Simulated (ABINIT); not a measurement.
# Quasiparticle gap of PbS (R3m) in ABINIT, part 2 of 3

Aim: the G0W0 gap of PbS (R3m) on LDA, step by step.

ABINIT 10.8.3; LDA and many-body steps on it, plane waves. Known limits of the many-body steps: not at the basis limit; model gap, bands may invert with spin-orbit coupling; mesh may overstate the screening; no spin-orbit coupling; coarse k mesh.

So far. Step 2 (Ground state): The gap is direct, at (0.500, 0.000, 0.000).

## 3. Bands along the symmetry lines

Level of this step: DFT, LDA, plane waves, norm-conserving pseudopotentials (ABINIT).

Levels along a band path, at the cheap level, show where the edges lie and whether the meshes to come will hold them.

Contents of run.abi:

```
acell 3*1.0 Angstrom
rprim 
  2.112661705785 1.219745804520 3.451916251808
  -2.112661705785 1.219745804520 3.451916251808
  0.000000000000 -2.439491609106 3.451916251784
ntypat 2
znucl 82 16
natom 2
typat 1 2
xred 
  0.980565780000 0.980565780000 0.980565780000
  0.475035550000 0.475035550000 0.475035550000
pp_dirpath "pseudos"
pseudos "Pb.upf, S.upf"
ecut 32
iscf -2
irdden 1
kptopt 0
nkpt 59
kpt 
  0.00000000 0.00000000 0.00000000
  0.06250000 0.06250000 0.06250000
  0.12500000 0.12500000 0.12500000
  0.18750000 0.18750000 0.18750000
  0.25000000 0.25000000 0.25000000
  0.31250000 0.31250000 0.31250000
  0.37500000 0.37500000 0.37500000
  0.43750000 0.43750000 0.43750000
  0.50000000 0.50000000 0.50000000
  0.53126179 0.46873821 0.50000000
  0.56252358 0.43747642 0.50000000
  0.59378537 0.40621463 0.50000000
  0.62504716 0.37495284 0.50000000
  0.65630895 0.34369105 0.50000000
  0.68757074 0.31242926 0.50000000
  0.71883253 0.28116747 0.50000000
  0.75009432 0.24990568 0.50000000
  0.50000000 -0.24990568 0.24990568
  0.50000000 -0.21866747 0.21866747
  0.50000000 -0.18742926 0.18742926
  0.50000000 -0.15619105 0.15619105
  0.50000000 -0.12495284 0.12495284
  0.50000000 -0.09371463 0.09371463
  0.50000000 -0.06247642 0.06247642
  0.50000000 -0.03123821 0.03123821
  0.50000000 0.00000000 0.00000000
  0.43750000 0.00000000 0.00000000
  0.37500000 0.00000000 0.00000000
  0.31250000 0.00000000 0.00000000
  0.25000000 0.00000000 0.00000000
  0.18750000 0.00000000 0.00000000
  0.12500000 0.00000000 0.00000000
  0.06250000 0.00000000 0.00000000
  0.00000000 0.00000000 0.00000000
  0.04686911 -0.04686911 0.00000000
  0.09373821 -0.09373821 0.00000000
  0.14060732 -0.14060732 0.00000000
  0.18747642 -0.18747642 0.00000000
  0.23434552 -0.23434552 0.00000000
  0.28121463 -0.28121463 0.00000000
  0.32808373 -0.32808373 0.00000000
  0.37495284 -0.37495284 -0.00000000
  0.62504716 0.00000000 0.37495284
  0.60941627 0.00000000 0.39058373
  0.59378537 0.00000000 0.40621463
  0.57815448 0.00000000 0.42184552
  0.56252358 0.00000000 0.43747642
  0.54689268 0.00000000 0.45310732
  0.53126179 0.00000000 0.46873821
  0.51563090 0.00000000 0.48436910
  0.50000000 0.00000000 0.50000000
  0.43750000 0.00000000 0.43750000
  0.37500000 0.00000000 0.37500000
  0.31250000 0.00000000 0.31250000
  0.25000000 0.00000000 0.25000000
  0.18750000 0.00000000 0.18750000
  0.12500000 0.00000000 0.12500000
  0.06250000 0.00000000 0.06250000
  0.00000000 0.00000000 0.00000000
istwfk *1
nband 21
nbdbuf 2
tolwfr 1e-08
nstep 40
prtwf 0
prtvol 0
indata_prefix "in"
outdata_prefix "out"
tmpdata_prefix "tmp"
```

Run with:

```sh
OMP_NUM_THREADS=1 mpirun -n 4 abinit run.abi > log
```

Numbers of over 12 decimals in the logs are rounded to 6 here.

Output:

```text
.Version 10.8.3 of ABINIT. v10.8.2 released Aug 2026.

 Symmetries : space group R3 m (#160); Bravais hR (rhombohedral)
[... echo of the input left out ...]
== DATASET  1 ==================================================================
-   mpi_nproc: 4, omp_nthreads: 1 (-1 if OMP is not activated)

--- !DatasetInfo
iteration_state: {dtset: 1, }
dimensions: {natom: 2, nkpt: 59, mband: 21, nsppol: 1, nspinor: 1, nspden: 1, mpw: 3138, }
cutoff_energies: {ecut:  32.0, pawecutdg:  -1.0, }
electrons: {nelect:   2.80000000E+01, charge:   0.00000000E+00, occopt:   1.00000000E+00, tsmear:   1.00000000E-02, }

 Real(R)+Recip(G) space primitive vectors, cartesian coordinates (Bohr,Bohr^-1):
 R(1)=  3.9923520  2.3049855  6.5231763  G(1)=  0.1252395  0.0723070  0.0510999
 R(2)= -3.9923520  2.3049855  6.5231763  G(2)= -0.1252395  0.0723070  0.0510999
 R(3)=  0.0000000 -4.6099710  6.5231763  G(3)=  0.0000000 -0.1446141  0.0510999
 Unit cell volume ucvol=  3.6016988E+02 bohr^3
 Angles (23,13,12)=  5.99750259E+01  5.99750259E+01  5.99750259E+01 degrees

 getcut: wavevector=  0.0000  0.0000  0.0000  ngfft=  45  45  45
         ecut(hartree)=     32.000   => boxcut(ratio)=   2.16317

--- Pseudopotential description ------------------------------------------------
- Pb Generated using ONCVPSP code by D. R. Hamann
- 82.00000  22.00000  180309                  znucl, zion, pspdat
12 -1012 2 -1 1638                            pspcod,pspxc,lmax,lloc,mmax
     nproj     2     2     2
  pspatm : epsatm=   27.30978712
         --- l  ekb(1:nproj) -->
             0   16.851372    2.162897
             1    7.374276    1.238028
             2    3.349308    0.414357
 pspatm: atomic psp has been read  and splines computed

- S Generated using ONCVPSP code by D. R. Hamann
- 16.00000   6.00000  180309                  znucl, zion, pspdat
12 -1012 2 -1 1132                            pspcod,pspxc,lmax,lloc,mmax
     nproj     2     2     2
  pspatm : epsatm=    8.64647033
         --- l  ekb(1:nproj) -->
[...]
pspatm: atomic psp has been read  and splines computed

--------------------------------------------------------------------------------

================================================================================
 prteigrs : about to open file out_EIG
 Non-SCF case, kpt    1 (  0.00000  0.00000  0.00000), residuals and eigenvalues=
  6.14E-09  5.86E-09  5.00E-09  8.23E-09  4.10E-09  1.32E-09  3.16E-09  4.66E-09
  7.54E-09  2.03E-09  2.22E-09  3.24E-09  5.43E-09  2.57E-09  4.85E-09  3.63E-09
  4.22E-09  6.61E-09  9.36E-09  6.15E-09  2.69E-05
 -4.8972E+00 -2.7494E+00 -2.7494E+00 -2.7494E+00 -3.7509E-01 -3.7509E-01
 -3.7509E-01 -3.7478E-01 -3.7478E-01 -2.5324E-01  1.1717E-02  1.6330E-01
  1.6330E-01  1.6343E-01  4.2096E-01  4.2185E-01  4.2185E-01  4.8477E-01
[...]
Non-SCF case, kpt    2 (  0.06250  0.06250  0.06250), residuals and eigenvalues=
[...]
Non-SCF case, kpt    3 (  0.12500  0.12500  0.12500), residuals and eigenvalues=
[...]
9.31E-09  4.03E-09  2.67E-09  6.00E-09  8.32E-05
[...]
Non-SCF case, kpt   58 (  0.06250  0.00000  0.06250), residuals and eigenvalues=
[...]
Non-SCF case, kpt   59 (  0.00000  0.00000  0.00000), residuals and eigenvalues=
[...]
-3.7509E-01 -3.7478E-01 -3.7478E-01 -2.5324E-01  1.1717E-02  1.6330E-01
  1.6330E-01  1.6343E-01  4.2096E-01  4.2185E-01  4.2185E-01  4.8477E-01
[...]
--- !ResultsGS
iteration_state: {dtset: 1, }
comment   : Summary of ground state results
lattice_vectors:
- [  3.9923520,   2.3049855,   6.5231763, ]
- [ -3.9923520,   2.3049855,   6.5231763, ]
- [  0.0000000,  -4.6099710,   6.5231763, ]
lattice_lengths: [   7.98772,    7.98772,    7.98772, ]
lattice_angles: [ 59.975,  59.975,  59.975, ] # degrees, (23, 13, 12)
lattice_volume:   3.6016988E+02
convergence: {deltae:  0.000E+00, res2:  0.000E+00, residm:  9.999E-09, diffor:  0.000E+00, }
etotal    :  -2.20806422E+02
entropy   :   0.00000000E+00
fermie    :   2.36618402E-01
cartesian_stress_tensor: null
pressure_GPa: null
xred      :
- [  9.8057E-01,   9.8057E-01,   9.8057E-01, Pb]
- [  4.7504E-01,   4.7504E-01,   4.7504E-01,  S]
cartesian_forces: null
force_length_stats: {min: null, max: null, mean: null, }

 Integrated electronic density in atomic spheres:
 ------------------------------------------------
 Atom  Sphere_radius  Integrated_density
[...]
================================================================================

 ----iterations are completed or convergence reached----

 Mean square residual over all n,k,spin=   50.392E-10; max=  99.989E-10
 reduced coordinates (array xred) for    2 atoms
       0.980565780000      0.980565780000      0.980565780000
       0.475035550000      0.475035550000      0.475035550000

 cartesian coordinates (angstrom) at end:
    1     -0.000000    -6.472e-11    10.154493
    2      0.000000    -3.135e-11     4.919349
 length scales=  1.889726125908  1.889726125908  1.889726125908 bohr
              =  1.000000000000  1.000000000000  1.000000000000 angstroms
 prteigrs : about to open file out_EIG
 Eigenvalues (hartree) for nkpt=  59  k points:
 kpt#   1, nband= 21, wtk=  1.00000, kpt=  0.0000  0.0000  0.0000 (reduced coord)
[...]
kpt#   2, nband= 21, wtk=  1.00000, kpt=  0.0625  0.0625  0.0625 (reduced coord)
[...]
kpt#   3, nband= 21, wtk=  1.00000, kpt=  0.1250  0.1250  0.1250 (reduced coord)
[...]
kpt#  58, nband= 21, wtk=  1.00000, kpt=  0.0625  0.0000  0.0625 (reduced coord)
[...]
0.41754    0.47240    0.49653    0.49674    0.57042
 kpt#  59, nband= 21, wtk=  1.00000, kpt=  0.0000  0.0000  0.0000 (reduced coord)
  -4.89718   -2.74943   -2.74943   -2.74943   -0.37509   -0.37509   -0.37509   -0.37478
  -0.37478   -0.25324    0.01172    0.16330    0.16330    0.16343    0.42096    0.42185
   0.42185    0.48477    0.48477    0.48539    0.55084

== END DATASET(S) ==============================================================
================================================================================

 -outvars: echo values of variables after computation  --------
            nband          21
             nkpt          59
          spgroup         160
 [... the other variables as echoed above ...]

 Calculation completed.
```

Elapsed: 24 s, on 4 MPI ranks of Arm Neoverse V1, shared host; peak memory 0.31 GiB; 97 s of CPU time.

This step gave:

- gap: 0.3282 eV
- k of the valence top: 0.5, 0, 0
- k of the conduction bottom: 0.5, 0, 0
- least direct gap: 0.3282 eV

The gap is 0.328 eV, as in the run before at this level.

The electronic bands at the labelled points (eV, zero at the top of the highest filled band):

```
     point  band 11  band 12  band 13  band 14  band 15  band 16  band 17  band 18
         Γ    -6.12    -2.00    -2.00    -1.99     5.02     5.04     5.04     6.75
   halfway    -7.44    -1.84    -1.84    -1.11     2.28     3.16     3.16     6.79
         T    -8.77    -1.61    -1.61    -0.04     0.37     1.94     1.94     8.50
   halfway    -8.42    -3.28    -2.86    -0.90     1.51     3.35     3.95     7.92
        H2    -7.94    -4.24    -4.23    -0.91     2.12     4.60     4.60     8.05
jump to H0    -7.94    -4.24    -4.23    -0.91     2.12     4.60     4.60     8.05
   halfway    -8.43    -3.28    -2.85    -0.90     1.51     3.34     3.96     7.92
         L    -8.78    -1.61    -1.61     0.00     0.33     1.94     1.94     8.51
   halfway    -7.44    -1.84    -1.84    -1.11     2.28     3.16     3.16     6.79
         Γ    -6.12    -2.00    -2.00    -1.99     5.02     5.04     5.04     6.75
   halfway    -7.68    -2.92    -1.54    -0.53     1.41     2.46     4.09     7.50
        S0    -7.97    -4.58    -2.76    -2.38     3.27     4.05     4.95     6.16
jump to S2    -7.97    -4.58    -2.76    -2.38     3.27     4.05     4.95     6.16
   halfway    -7.49    -4.89    -3.13    -3.00     3.87     5.05     5.30     5.46
         F    -7.25    -4.99    -3.26    -3.25     3.87     5.43     5.52     5.54
   halfway    -7.23    -2.66    -2.65    -1.62     2.37     4.62     4.80     4.94
         Γ    -6.12    -2.00    -2.00    -1.99     5.02     5.04     5.04     6.75
```

The electronic bands as a text plot (rows in eV, shown from -8.0 to 6.3 only; labels by their first letter):

```
    6.0 |                                          +          +
    5.4 |                                           ++++++   +
    4.8 |++             ++             ++++      ++++   + +++++++
    4.2 |  +         +++ ++++         +  ++++++++  +     ++    +
    3.6 |  ++       +++    + +       ++    +        +++++
    3.0 |   ++     ++       +++     ++     ++    +++      +   +
    2.4 |    +++  ++          ++  +++       +++++++        ++
    1.9 |     + +++   ++++++   +++ +            +            +
    1.3 |      +    ++      ++    +          +++
    0.7 |       ++++          ++ +
    0.1 |       ***            *+*
   -0.5 |     **   **        **   **         ***
   -1.1 |   **       ********       **      *   *            **
   -1.7 |***********          *********************        **  **
   -2.3 |          **        **          ****    ***         ***
   -2.9 |           **      **               **    ***  *****
   -3.5 |            **   ***                  *      **
   -4.1 |              ****                     ***      *
   -4.7 |                                          ******
   -5.3 |
   -5.9 |*                              *                       *
   -6.5 | **                          ** ***                  **
   -7.1 |   *                        *      *        **** ****
   -7.7 |    **         **         **        **    **    *
         Γ       T     H|H     L        Γ         S|S F         Γ
```

## 4. Empty states on the mesh, 4×4×4 mesh, 86 bands

The sums over transitions need many empty states on a uniform mesh; this step solves for them.

Contents of run.abi:

```
acell 3*1.0 Angstrom
rprim 
  2.112661705785 1.219745804520 3.451916251808
  -2.112661705785 1.219745804520 3.451916251808
  0.000000000000 -2.439491609106 3.451916251784
ntypat 2
znucl 82 16
natom 2
typat 1 2
xred 
  0.980565780000 0.980565780000 0.980565780000
  0.475035550000 0.475035550000 0.475035550000
pp_dirpath "pseudos"
pseudos "Pb.upf, S.upf"
ecut 32
ngkpt 4 4 4
nshiftk 1
shiftk 0 0 0
kptopt 1
chksymbreak 0
irdden 1
istwfk *1
nband 86
prtvol 0
optdriver 6
gwr_task "HDIAGO"
paral_kgb 0
occopt 1
indata_prefix "in"
outdata_prefix "out"
tmpdata_prefix "tmp"
```

Output:

```text
[banner, memory and clock lines left out]
.Version 10.8.3 of ABINIT. v10.8.2 released Aug 2026.

 Symmetries : space group R3 m (#160); Bravais hR (rhombohedral)
[... echo of the input left out ...]
== DATASET  1 ==================================================================
-   mpi_nproc: 4, omp_nthreads: 1 (-1 if OMP is not activated)

--- !DatasetInfo
iteration_state: {dtset: 1, }
dimensions: {natom: 2, nkpt: 13, mband: 86, nsppol: 1, nspinor: 1, nspden: 1, mpw: 3138, }
cutoff_energies: {ecut:  32.0, pawecutdg:  -1.0, }
electrons: {nelect:   2.80000000E+01, charge:   0.00000000E+00, occopt:   1.00000000E+00, tsmear:   1.00000000E-02, }

.Using double precision arithmetic; gwpc =  8

- Reading GS density from: in_DEN

--- Pseudopotential description ------------------------------------------------
- Pb Generated using ONCVPSP code by D. R. Hamann
- 82.00000  22.00000  180309                  znucl, zion, pspdat
12 -1012 2 -1 1638                            pspcod,pspxc,lmax,lloc,mmax
     nproj     2     2     2
  pspatm : epsatm=   27.30978712
         --- l  ekb(1:nproj) -->
             0   16.851372    2.162897
             1    7.374276    1.238028
             2    3.349308    0.414357
 pspatm: atomic psp has been read  and splines computed

- S Generated using ONCVPSP code by D. R. Hamann
- 16.00000   6.00000  180309                  znucl, zion, pspdat
12 -1012 2 -1 1132                            pspcod,pspxc,lmax,lloc,mmax
     nproj     2     2     2
  pspatm : epsatm=    8.64647033
         --- l  ekb(1:nproj) -->
             0    6.829465    0.577472
             1    3.264508    0.889325
             2   -2.858321   -0.603195
 pspatm: atomic psp has been read  and splines computed

   1.00677521E+03                                ecore*ucvol(ha*bohr**3)

 Total charge density [el/Bohr^3]
)     Maximum=    2.2540E+00  at reduced coord.    0.0222    0.9111    0.9333
)     Minimum=    2.8381E-03  at reduced coord.    0.2222    0.2222    0.2222
   Integrated=    2.8000E+01

 === KS gaps after direct diagonalization ===
 Direct band gap semiconductor
 Fundamental gap:     0.328 (eV)
   VBM:     6.439 (eV) at k: [ 5.0000E-01,  0.0000E+00,  0.0000E+00]
   CBM:     6.767 (eV) at k: [ 5.0000E-01,  0.0000E+00,  0.0000E+00]
 Direct gap:         0.328 (eV) at k: [ 5.0000E-01,  0.0000E+00,  0.0000E+00]

== END DATASET(S) ==============================================================

 -outvars: echo values of variables after computation  --------
           etotal      0.0000000000E+00
            nband          86
             nkpt          13
          spgroup         160
 [... the other variables as echoed above ...]

 Calculation completed.
```

Wall time 98 s (4 MPI ranks); peak memory 2.3 GiB.

Numbers from this step:

```yaml
gap: 0.3282 eV
k_of_the_valence_top: 0.5, 0, 0
k_of_the_conduction_bottom: 0.5, 0, 0
least_direct_gap: 0.3282 eV
k_points_computed: 13
lowest_point_of_the_top_converged_band_above_the_valence_top: 55.1586 eV
```

On this mesh the gap is 0.328 eV.

## 5. Screening, 4×4×4 mesh, 78 bands, screening to 130.6 eV

The RPA dielectric matrix is built and inverted for each q.

This step: RPA screening on LDA, plane waves, norm-conserving pseudopotentials.

Edit run.abi of step 4 so:

```diff
@@ -20,10 +20,11 @@
 chksymbreak 0
-irdden 1
 istwfk *1
-nband 86
-prtvol 0
-optdriver 6
-gwr_task "HDIAGO"
-paral_kgb 0
 occopt 1
+irdwfk 1
+optdriver 3
+nband 78
+ecuteps 4.8
+inclvkb 2
+awtr 1
+symchi 1
 indata_prefix "in"
```

Output:

```text
.Version 10.8.3 of ABINIT. v10.8.2 released Aug 2026.

 Symmetries : space group R3 m (#160); Bravais hR (rhombohedral)
[... echo of the input left out ...]
== DATASET  1 ==================================================================
-   mpi_nproc: 4, omp_nthreads: 1 (-1 if OMP is not activated)

--- !DatasetInfo
iteration_state: {dtset: 1, }
dimensions: {natom: 2, nkpt: 13, mband: 78, nsppol: 1, nspinor: 1, nspden: 1, mpw: 3138, }
cutoff_energies: {ecut:  32.0, pawecutdg:  -1.0, }
electrons: {nelect:   2.80000000E+01, charge:   0.00000000E+00, occopt:   1.00000000E+00, tsmear:   1.00000000E-02, }

 SCREENING: Calculation of the susceptibility and dielectric matrices

 Based on a program developped by R.W. Godby, V. Olevano, G. Onida, and L. Reining.
 Incorporated in ABINIT by V. Olevano, G.-M. Rignanese, and M. Torrent.
.Using double precision arithmetic ; gwpc =  8

[... cell and pseudopotentials left out ...]
--------------------------------------------------------------------------------

 ==== K-mesh for the wavefunctions ====
 Number of points in the irreducible wedge :    13
[... list of points left out ...]
 Together with  6 symmetry operations and time-reversal symmetry
 yields    64 points in the full Brillouin Zone.

 ==== Q-mesh for the screening function ====
 Number of points in the irreducible wedge :    13
[... list of points left out ...]
 Together with  6 symmetry operations and time-reversal symmetry
 yields    64 points in the full Brillouin Zone.

 setmesh: FFT mesh size selected  =    27x   27x   27
          total number of points  =        19683

 vcoul_init : cutoff-mode = AUXILIARY_FUNCTION
 q-points for optical limit:   1
     1)      0.000010    0.000020    0.000030

- screening: taking advantage of time-reversal symmetry
- Maximum band index for partially occupied states nbvw = 14
- Remaining bands to be divided among processors   nbcw = 64
- Number of bands treated by each node ~16

 Number of electrons calculated from density =   28.0000; Expected =   28.0000
 average of density, n =  0.077741
 r_s =    1.4535
 omega_plasma =   26.8956 [eV]

 calculating chi0 at frequencies [eV] :
  1    0.000000E+00    0.000000E+00
  2    0.000000E+00    2.689558E+01

--------------------------------------------------------------------------------
  q-point number  1        q = ( 0.000000, 0.000000, 0.000000) [r.l.u.]
--------------------------------------------------------------------------------
[... chi0 elements left out ...]
 For q-point:  0.000010 0.000020 0.000030
  dielectric constant =  71.2244
  dielectric constant without local fields =  77.5856

  Average fulfillment of the sum rule on Im[epsilon] for q-point    1 :     62.07  [%]
[... wings left out ...]
  q-point number  2        q = ( 0.250000, 0.000000, 0.000000) [r.l.u.]
--------------------------------------------------------------------------------
[... chi0 elements left out ...]
  Average fulfillment of the sum rule on Im[epsilon] for q-point    2 :     78.37  [%]

 [... 11 further q-points ...]
```

It took 41 s on 4 MPI ranks; peak memory 0.84 GiB; 2.7 min of CPU time.

This step gave:

* ε∞ with local fields, on this mesh, along the program's q direction: 71.22
* the same without local fields: 77.59
* plasma frequency: 26.90 eV
* plane waves in the screening matrix: 169

Local fields lower ε∞ by 8 %. On a Γ-centred mesh this coarse the value itself is usually too large, while a short band sum pulls it down.

[end of part 2 of 3]

[Paths, hosts, dates, memory and timing lines, banners, echoed tables and standing remarks are left out of the program output.]

[Logs are printed without paths, hosts, clocks, repeated set-up lines and the standing remarks that a program may print on its own settings, such as how far it seeks lower states.]

[Runs of the session that timed out or met a known fault of the program may be left out.]

[Hosts, paths, dates, database ids (printed as entryN), source tags and the programs' standing remarks are cut or masked in the printed files.]

[G0W0 gaps are taken among the corrected bands and points alone; a level outside them can change the order at an edge.]

[Where the unnamed code stands beside ABINIT at settings called matched, ABINIT's density can come from a denser mesh and the files from another edition; pairs whose starting gaps differed by over 0.03 eV were left out, so agreement reads better than it is.]
